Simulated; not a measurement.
## A failed many-body run on BaIBr (Pnma)

A first try at the G0W0 gap of BaIBr (Pnma), what the program said, and an input that works.

Calculated with an electronic-structure code; G0W0 on r2SCAN, plane waves, PAW.

**1. The starting structure**

The structure is orthorhombic, space group Pnma (No. 62). Conventional cell: a = 8.814 Å, b = 5.124 Å, c = 10.192 Å, α = 90.00°, β = 90.00°, γ = 90.00°. Nearest to Ba lie 4 Br at 3.31 to 3.34 Å and 5 I at 3.67 to 3.76 Å. Nearest to I lie 5 Ba at 3.67 to 3.76 Å. Nearest to Br lie 4 Ba at 3.31 to 3.34 Å. Farther neighbours and most contacts between anions are not listed.

The cell and positions are those that the Materials Project relaxed with its own functionals (PBE, PBE+U or r2SCAN), kept fixed. Spin-orbit coupling is left out unless a step names it. The default PAW set here is soft_2. Its files were made with PBE.

**2. First try**

Input file input.yaml:

```yaml
crystal:
  lattice:
    - [8.81446039, 0.0, 0.0]
    - [0.0, 5.12429103, 0.0]
    - [0.0, 0.0, 10.19167839]
  atoms:
    - { symbol: Ba, position: [0.72882454, 0.25, 0.37513703] }
    - { symbol: Ba, position: [0.27117546, 0.75, 0.62486297] }
    - { symbol: Ba, position: [0.77117546, 0.75, 0.87513703] }
    - { symbol: Ba, position: [0.22882454, 0.25, 0.12486297] }
    - { symbol: I, position: [0.47161056, 0.25, 0.83177655] }
    - { symbol: I, position: [0.52838944, 0.75, 0.16822345] }
    - { symbol: I, position: [0.02838944, 0.75, 0.33177655] }
    - { symbol: I, position: [0.97161056, 0.25, 0.66822345] }
    - { symbol: Br, position: [0.8564719, 0.25, 0.06668585] }
    - { symbol: Br, position: [0.1435281, 0.75, 0.93331415] }
    - { symbol: Br, position: [0.6435281, 0.75, 0.56668585] }
    - { symbol: Br, position: [0.3564719, 0.25, 0.43331415] }
kpoints:
  mp_grid: { grid: [2, 2, 2] }
hamiltonian:
  xc: r2scan
scf:
  occupations: { method: fixed }
gw:
  n_empty_bands: 747
  ecut_chi: 10
  qp_bands: [v4, c4]
  qp_kpoints: band_edges
  screening: { model: contour_deformation }
```

Started as:

```bash
dft run input.yaml --threads 3 --pin off --max-ram 92160MiB --backend cuda --events-out ev --progress --plain --runs-dir out --devices 1 --max-vram 13GiB
```

Numbers of over 12 decimals in the logs are rounded to 6 here.

The log of the run:

```text
GPUs: using 1 of 1 available (devices: 1).
Engine: dft, x86_64-unknown-linux-gnu
Pseudopotentials: kind: paw
Pseudopotential: Ba, paw, valence charge 10, recommended cutoff 500 eV (meta_gga), Ba.paw
Pseudopotential: I, paw, valence charge 17, recommended cutoff 500 eV (meta_gga), I.paw
Pseudopotential: Br, paw, valence charge 7, recommended cutoff 500 eV (meta_gga), Br.paw
Functional definition: r2SCAN
  parameter k0 = 0.174
  parameter k1 = 0.065
  parameter a1 = 4.9479
  exchange = r2scan_x(k0 = k0, k1 = k1, a1 = a1)
  correlation = r2scan_c
device memory: the entry about to start is reckoned to put 4.8 GiB on a device that reports 37.8 GiB free (of which the cap on the GPU budget leaves the run 13.0 GiB)
GPU FFT provider: cuFFT
GPU libraries: cuBLAS 13.8.2, cuFFT 12.4.0, cuSOLVER 12.3.4
Crystal: 12 atoms, lattice volume = 460.336 Å³
Basis set: ecut = 500 eV, 11719 PW (Γ), exchange–correlation on 288×160×300 points (64 copies of the dense FFT grid, shifted against one another)
Bands: 82, of which v1, the nominal top of the filled ones, is band 68 counted from 1 (67 counted from 0)
Symmetry: 8 space group operations
Space group: Pnma (ITA 62), of the structure as read, at distance tolerance 7.7e-5 Å
k-points: 8
Non-local potential: Ba, projectors of the file, l = 0: 3, l = 1: 2, l = 2: 2, l = 3: 2
Non-local potential: I, projectors of the file, l = 0: 2, l = 1: 2, l = 2: 2, l = 3: 2
Non-local potential: Br, projectors of the file, l = 0: 2, l = 1: 2, l = 2: 2
PAW form: soft (Blöchl's): semilocal exchange-correlation on the pseudo side does not see the compensation charge
PAW frozen core: Ba, regenerated for the run's functional (the file was generated under x = pbe(κ = 0.804, μ = 0.219515), c = pbe(β = 0.066725))
PAW frozen core: I, regenerated for the run's functional (the file was generated under x = pbe(κ = 0.804, μ = 0.219515), c = pbe(β = 0.066725))
PAW frozen core: Br, regenerated for the run's functional (the file was generated under x = pbe(κ = 0.804, μ = 0.219515), c = pbe(β = 0.066725))
PAW one-centre angular grid: Ba, 302 points (default); XC on 160 Gauss nodes
PAW one-centre angular grid: I, 590 points (default); XC on 160 Gauss nodes
PAW one-centre angular grid: Br, 302 points (default); XC on 160 Gauss nodes
Initial density: superposition of atomic densities (neutral atoms: chi_scale 0, normalization atom), corrected by the library's trained network
Initial wavefunctions: pseudopotential atomic-orbital guess
GPU buffer pool allocated for 216000 grid points (all kernels)
GPU transforms: local potential and band sums: pruned to the plane-wave sphere, on 72×40×75
Functional: x = r2scan, c = r2scan; τ floored in thin density (d = 2e-4 eV/Å³)
SCF iter   1: F=—  HF=-65169.503934 eV  |F-HF|=—  |Δ(HF+E_count)|=         —  Δρ=3.50e-3  dr2=1.03e-1  dr2_τ=2.07e-2  ethr=1.77e-3  ⟨swp⟩=8.4  Hψ=2682  notcnv=0  defer=89
preconditioner: auto → Resta (q_TF=auto, 2.227 Å⁻¹)  ε∞=2.8  [insulator: Δε(μ)=4.054 eV  Ē_g=12.136 eV  n_scr=82 (ndim 8)  ℏωp=16.2 eV  f_vac=0.008  ε∞_Penn≈2.8]
SCF iter   2: F=—  HF=-65169.633597 eV  |F-HF|=—  |Δ(HF+E_count)|=   1.30e-1  Δρ=1.61e-3  dr2=2.16e-2  dr2_τ=9.89e-4  ethr=7.59e-5  ⟨swp⟩=4.1  Hψ=1207  notcnv=0  defer=94
SCF iter   3: F=—  HF=-65169.629912 eV  |F-HF|=—  |Δ(HF+E_count)|=   3.68e-3  Δρ=3.88e-4  dr2=6.78e-4  dr2_τ=4.68e-5  ethr=1.59e-5  ⟨swp⟩=4.5  Hψ=1045  notcnv=0  defer=93
SCF iter   4: F=—  HF=-65169.630181 eV  |F-HF|=—  |Δ(HF+E_count)|=   2.69e-4  Δρ=8.13e-5  dr2=3.12e-5  dr2_τ=1.09e-6  ethr=4.98e-7  ⟨swp⟩=2.0  Hψ=997  notcnv=0  defer=93
SCF iter   5: F=—  HF=-65169.630193 eV  |F-HF|=—  |Δ(HF+E_count)|=   1.18e-5  Δρ=1.78e-5  dr2=1.69e-6  dr2_τ=9.55e-8  ethr=2.30e-8  ⟨swp⟩=2.0  Hψ=1200  notcnv=0  defer=92
SCF iter   6: F=-65169.630195 eV  HF=-65169.630195 eV  |F-HF|=2.69e-8  |Δ(HF+E_count)|=   1.54e-6  Δρ=3.97e-6  dr2=6.26e-8  dr2_τ=1.22e-8  ethr=7.35e-11  ⟨swp⟩=17.2  Hψ=4917  notcnv=0
[...]
E_kinetic    = 1964.570161
  E_local      = -10541.157599  (includes V_loc(G=0)·N_el)
  E_nonlocal   = 141.242551
  E_hartree    = 4987.606765
  E_xc         = -2119.995018
  E_vxc        = -1611.887727  (∫ρ·V_xc dr)
  E_paw        = -49444.105305  (= ΣΔE_a)
  E_vpaw       = -1898.571390  (= ΣTr[D̂ρ^β])
  E_aug_tail   = -0.000124  (compensation charges beyond the density's cutoff)
  E_vtau       = 84.007930  (kinetic-family band-sum trace: ∫τ·v_τ [+ j·A + Jᵃ·Aᵃ] dr)
  E_ewald      = -10157.732725
  E_core_change = -0.058899  (= ΣΔE_core)
  E_smearing   = -0.000000  (= −TS)
  E_closure    = -0.000000  (closes the sum)
  Σ components = -65169.630195   (vs F -65169.630195, Δ=0.00e0)
--- Band table (eV; the first three rows and the last of 8) ---
  k-point 0: bands = [... 64 lower, 4.4237, 4.5431, 4.6032, 4.7404, 8.7294, 9.3711, 9.5150, 9.6173, ... 10 higher]
  k-point 1: bands = [... 64 lower, 4.3230, 4.3230, 4.4843, 4.4843, 9.2014, 9.2014, 9.4853, 9.4853, ... 10 higher]
  k-point 2: bands = [... 64 lower, 4.1935, 4.1935, 4.3251, 4.3251, 9.9951, 9.9951, 10.1159, 10.1159, ... 10 higher]
  k-point 7: bands = [... 64 lower, 4.3592, 4.3592, 4.3592, 4.3592, 10.3158, 10.3158, 10.3158, 10.3158, ... 10 higher]
--- G₀W₀: contour deformation, 6 samples at zero and on the imaginary axis and 1 off it, 8 q-points, 747 empty bands' worth ---
  eigenvalues of the whole cell's RPA ε∞ on this k-mesh (on a slab, of 1 + 4πα/V) = 3.9372, 3.9387, 4.0120; static W/v taken at q = 0 is 0.250996
  band pass: the eigensolver left bands unlocked in 1 slot; of largest residual, k=1: 1 band unlocked, the lowest band 819 (counted from 1), max residual 5.16e-4 eV over all its bands; `*` marks the rows of those k-points, and any row can be off: every row's sums read bands of every k-point
  bands read: the sum over 815 bands ends inside a degenerate multiplet in 7 slots, whose members it reads at an even weight; the widest, k=6: bands 813 to 816 (counted from 1) at 3/4 each
  gw.qp_kpoints: band_edges: 8 of 8 stored k-points solved, in 1 pass; an edge of the gap read off the rows below is read off those points alone
    ik  band        ε_KS         Σx   Σc(E_QP)       V_xc       Z   E_QP_lin       E_QP  E_QP is
     0    65      4.4237   -17.5553     2.3464   -14.7715  0.8381     3.9843     3.9863  root
     0    66      4.5431   -18.2978     2.4102   -15.4387  0.8406     4.0923     4.0943  root
     0    67      4.6032   -18.2883     2.3681   -15.4885  0.8413     4.1697     4.1715  root
     0    68      4.7404   -18.0673     2.3202   -15.3401  0.8417     4.3318     4.3335  root
     0    69      8.7294    -5.0611    -3.1526    -8.9736  0.8477     9.4945     9.4894  root
     0    70      9.3711    -5.5308    -3.2471    -9.6477  0.8457    10.2482    10.2409  root
     0    71      9.5150    -5.4094    -3.2893    -9.5475  0.8444    10.3708    10.3638  root
     0    72      9.6173    -5.6291    -3.2436    -9.5977  0.8464    10.3472    10.3423  root
     1    65      4.3230   -17.9303     2.4275   -15.0304  0.8381     3.8483     3.8506  root *
     1    66      4.3230   -17.9303     2.4275   -15.0304  0.8381     3.8483     3.8506  root *
     1    67      4.4843   -18.1802     2.3880   -15.3442  0.8401     4.0343     4.0363  root *
     1    68      4.4843   -18.1802     2.3880   -15.3442  0.8401     4.0343     4.0363  root *
     1    69      9.2014    -5.4143    -3.2365    -9.4901  0.8451    10.0473    10.0406  root *
     1    70      9.2014    -5.4143    -3.2365    -9.4901  0.8451    10.0473    10.0406  root *
     1    71      9.4853    -5.4297    -3.2800    -9.5824  0.8449    10.3653    10.3579  root *
     1    72      9.4853    -5.4297    -3.2800    -9.5824  0.8449    10.3653    10.3579  root *
     2    65      4.1935   -17.3070     2.3759   -14.4552  0.8359     3.7152     3.7176  root
     2    66      4.1935   -17.3070     2.3759   -14.4552  0.8359     3.7152     3.7176  root
     2    67      4.3251   -17.9466     2.4298   -15.0304  0.8373     3.8362     3.8387  root
     2    68      4.3251   -17.9466     2.4298   -15.0304  0.8373     3.8362     3.8387  root
     2    69      9.9951    -6.1390    -3.2842   -10.4092  0.8441    10.9909    10.9811  root
     2    70      9.9951    -6.1390    -3.2842   -10.4092  0.8441    10.9909    10.9811  root
[...]
7    68      4.3592   -17.7667     2.3772   -14.9226  0.8381     3.8901     3.8923  root
     7    69     10.3158    -6.2460    -3.3679   -10.6687  0.8415    11.3825    11.3706  root
     7    70     10.3158    -6.2460    -3.3679   -10.6687  0.8415    11.3825    11.3706  root
     7    71     10.3158    -6.2460    -3.3679   -10.6687  0.8415    11.3825    11.3706  root
     7    72     10.3158    -6.2460    -3.3679   -10.6687  0.8415    11.3825    11.3706  root
[key lines of the parts left out:]
SCF converged after 6 iterations
Free energy (F): -65169.630195 eV
Fermi energy:    4.740438 eV
```

Elapsed: 33 s, on 1 × NVIDIA H100 80GB HBM3 (shared by 6 runs) with 3 threads of AMD EPYC 7R13 (Zen 3), shared host; peak memory 3.9 GiB.

Reading the cycles: dr2 is the Hartree energy of the density residual (eV), the measure of convergence; HF is the Harris–Foulkes estimate of the energy, which meets the free energy F at convergence.

**Diagnosis.**

The run ended normally, though the input holds a fault or crude settings.

The fault: screening cutoff of 10 eV. Nearly all local fields and short-range correlation are left out.

It printed a gap of 5.16 eV, which is an artefact of the settings.

**3. A better input**

G0W0 replaces the xc potential by the self-energy, built once from these orbitals. Only a window of levels is corrected, while the sums run over the empty bands that the input names.

input.yaml: that of step 2 with these lines changed.

```diff
@@ -19,3 +19,3 @@
 kpoints:
-  mp_grid: { grid: [2, 2, 2] }
+  mp_grid: { grid: [2, 4, 2] }
 hamiltonian:
@@ -25,4 +25,4 @@
 gw:
-  n_empty_bands: 747
-  ecut_chi: 10
+  n_empty_bands: 638
+  ecut_chi: 72
   qp_bands: [v4, c4]
```

The log of the run:

```text
GPUs: using 1 of 1 available (devices: 1).
[...]
GPU FFT provider: cuFFT
GPU libraries: cuBLAS 13.8.2, cuFFT 12.4.0, cuSOLVER 12.3.4
Crystal: 12 atoms, lattice volume = 460.336 Å³
Basis set: ecut = 500 eV, 11719 PW (Γ), exchange–correlation on 288×160×300 points (64 copies of the dense FFT grid, shifted against one another)
Bands: 82, of which v1, the nominal top of the filled ones, is band 68 counted from 1 (67 counted from 0)
Symmetry: 8 space group operations
[...]
k-points: 12 of 16
[...]
GPU buffer pool allocated for 216000 grid points (all kernels)
[...]
SCF iter   1: F=—  HF=-65169.539360 eV  |F-HF|=—  |Δ(HF+E_count)|=         —  Δρ=3.48e-3  dr2=1.01e-1  dr2_τ=2.06e-2  ethr=1.77e-3  ⟨swp⟩=8.4  Hψ=4063  notcnv=0  defer=134
[...]
0    65      4.4192   -17.5540     1.9271   -14.7763  0.8058     3.5603     3.5686  root
     0    66      4.5393   -18.2245     1.9678   -15.4429  0.8075     3.7183     3.7256  root
     0    67      4.5995   -18.2944     1.9886   -15.4943  0.8071     3.7807     3.7879  root
     0    68      4.7362   -18.0759     1.9190   -15.3440  0.8081     3.9161     3.9233  root
     0    69      8.7285    -5.0762    -3.3447    -8.9750  0.8376     9.2854     9.2827  root
     0    70      9.3709    -5.5688    -3.4624    -9.6491  0.8341     9.9925     9.9889  root
     0    71      9.5145    -5.4638    -3.4750    -9.5495  0.8336    10.1288    10.1251  root
     0    72      9.6160    -5.6757    -3.4492    -9.5995  0.8364    10.0927    10.0906  root
[...]
11    69     10.3159    -6.2493    -3.6774   -10.6664  0.8271    11.0615    11.0556  root
    11    70     10.3159    -6.2493    -3.6774   -10.6664  0.8271    11.0615    11.0556  root
    11    71     10.3159    -6.2493    -3.6774   -10.6664  0.8271    11.0615    11.0556  root
    11    72     10.3159    -6.2493    -3.6774   -10.6664  0.8271    11.0615    11.0556  root
[key lines of the parts left out:]
SCF converged after 6 iterations
Free energy (F): -65169.665023 eV
Fermi energy:    4.736177 eV
```

The job ended after 69 s (1 × NVIDIA H100 80GB HBM3 (shared by 6 runs) with 3 threads; peak memory 4.3 GiB).

This step gave:

* bands summed: 706
* RPA ε∞ on this mesh (eigenvalues): 3.375, 3.375, 3.376
* plane waves in the screening matrix: 629
* q-points in the mesh: 16
* G0W0 gap on the mesh: 5.359 eV
* k of the valence top: 0, 0, 0
* k of the conduction bottom: 0, 0, 0
* starting gap on the mesh: 3.992 eV
* Z at the valence top: 0.8081
* Z at the conduction bottom: 0.8376
* least direct G0W0 gap on the computed points: 5.359 eV

The gap on the mesh goes from 3.99 eV to 5.36 eV, a correction of +1.37 eV. Between the two edge states, bare exchange in place of the xc potential would open the gap by 6.63 eV, and correlation takes back 5.26 eV.

**4. Outcome**

| Quantity | Value |
| --- | --- |
| first try | converged after 33 s |
| better run | G0W0 gap on the mesh 5.36 eV (2×4×2 mesh, 638 empty bands, screening to 72 eV) |

**Reading.** The second run differs in: mesh, empty bands and screening cutoff (eV). Bands and cutoff are finite, so the gap is not at the basis limit. The miss can reach some tenths of an eV and take either sign; the mesh is an error of its own. The many-body steps are scalar-relativistic: spin-orbit coupling is not in them.

[Paths, hosts, dates, memory and timing lines, banners, echoed tables and standing remarks are left out of the program output.]

[Logs are printed without paths, hosts, clocks, repeated set-up lines and the standing remarks that a program may print on its own settings, such as how far it seeks lower states.]

[Runs of the session that timed out or met a known fault of the program may be left out.]

[Cells called generated may have been cut or substituted from an entry of the Crystallography Open Database or the Materials Project.]

[Hosts, paths, dates, database ids (printed as entryN), source tags and the programs' standing remarks are cut or masked in the printed files.]
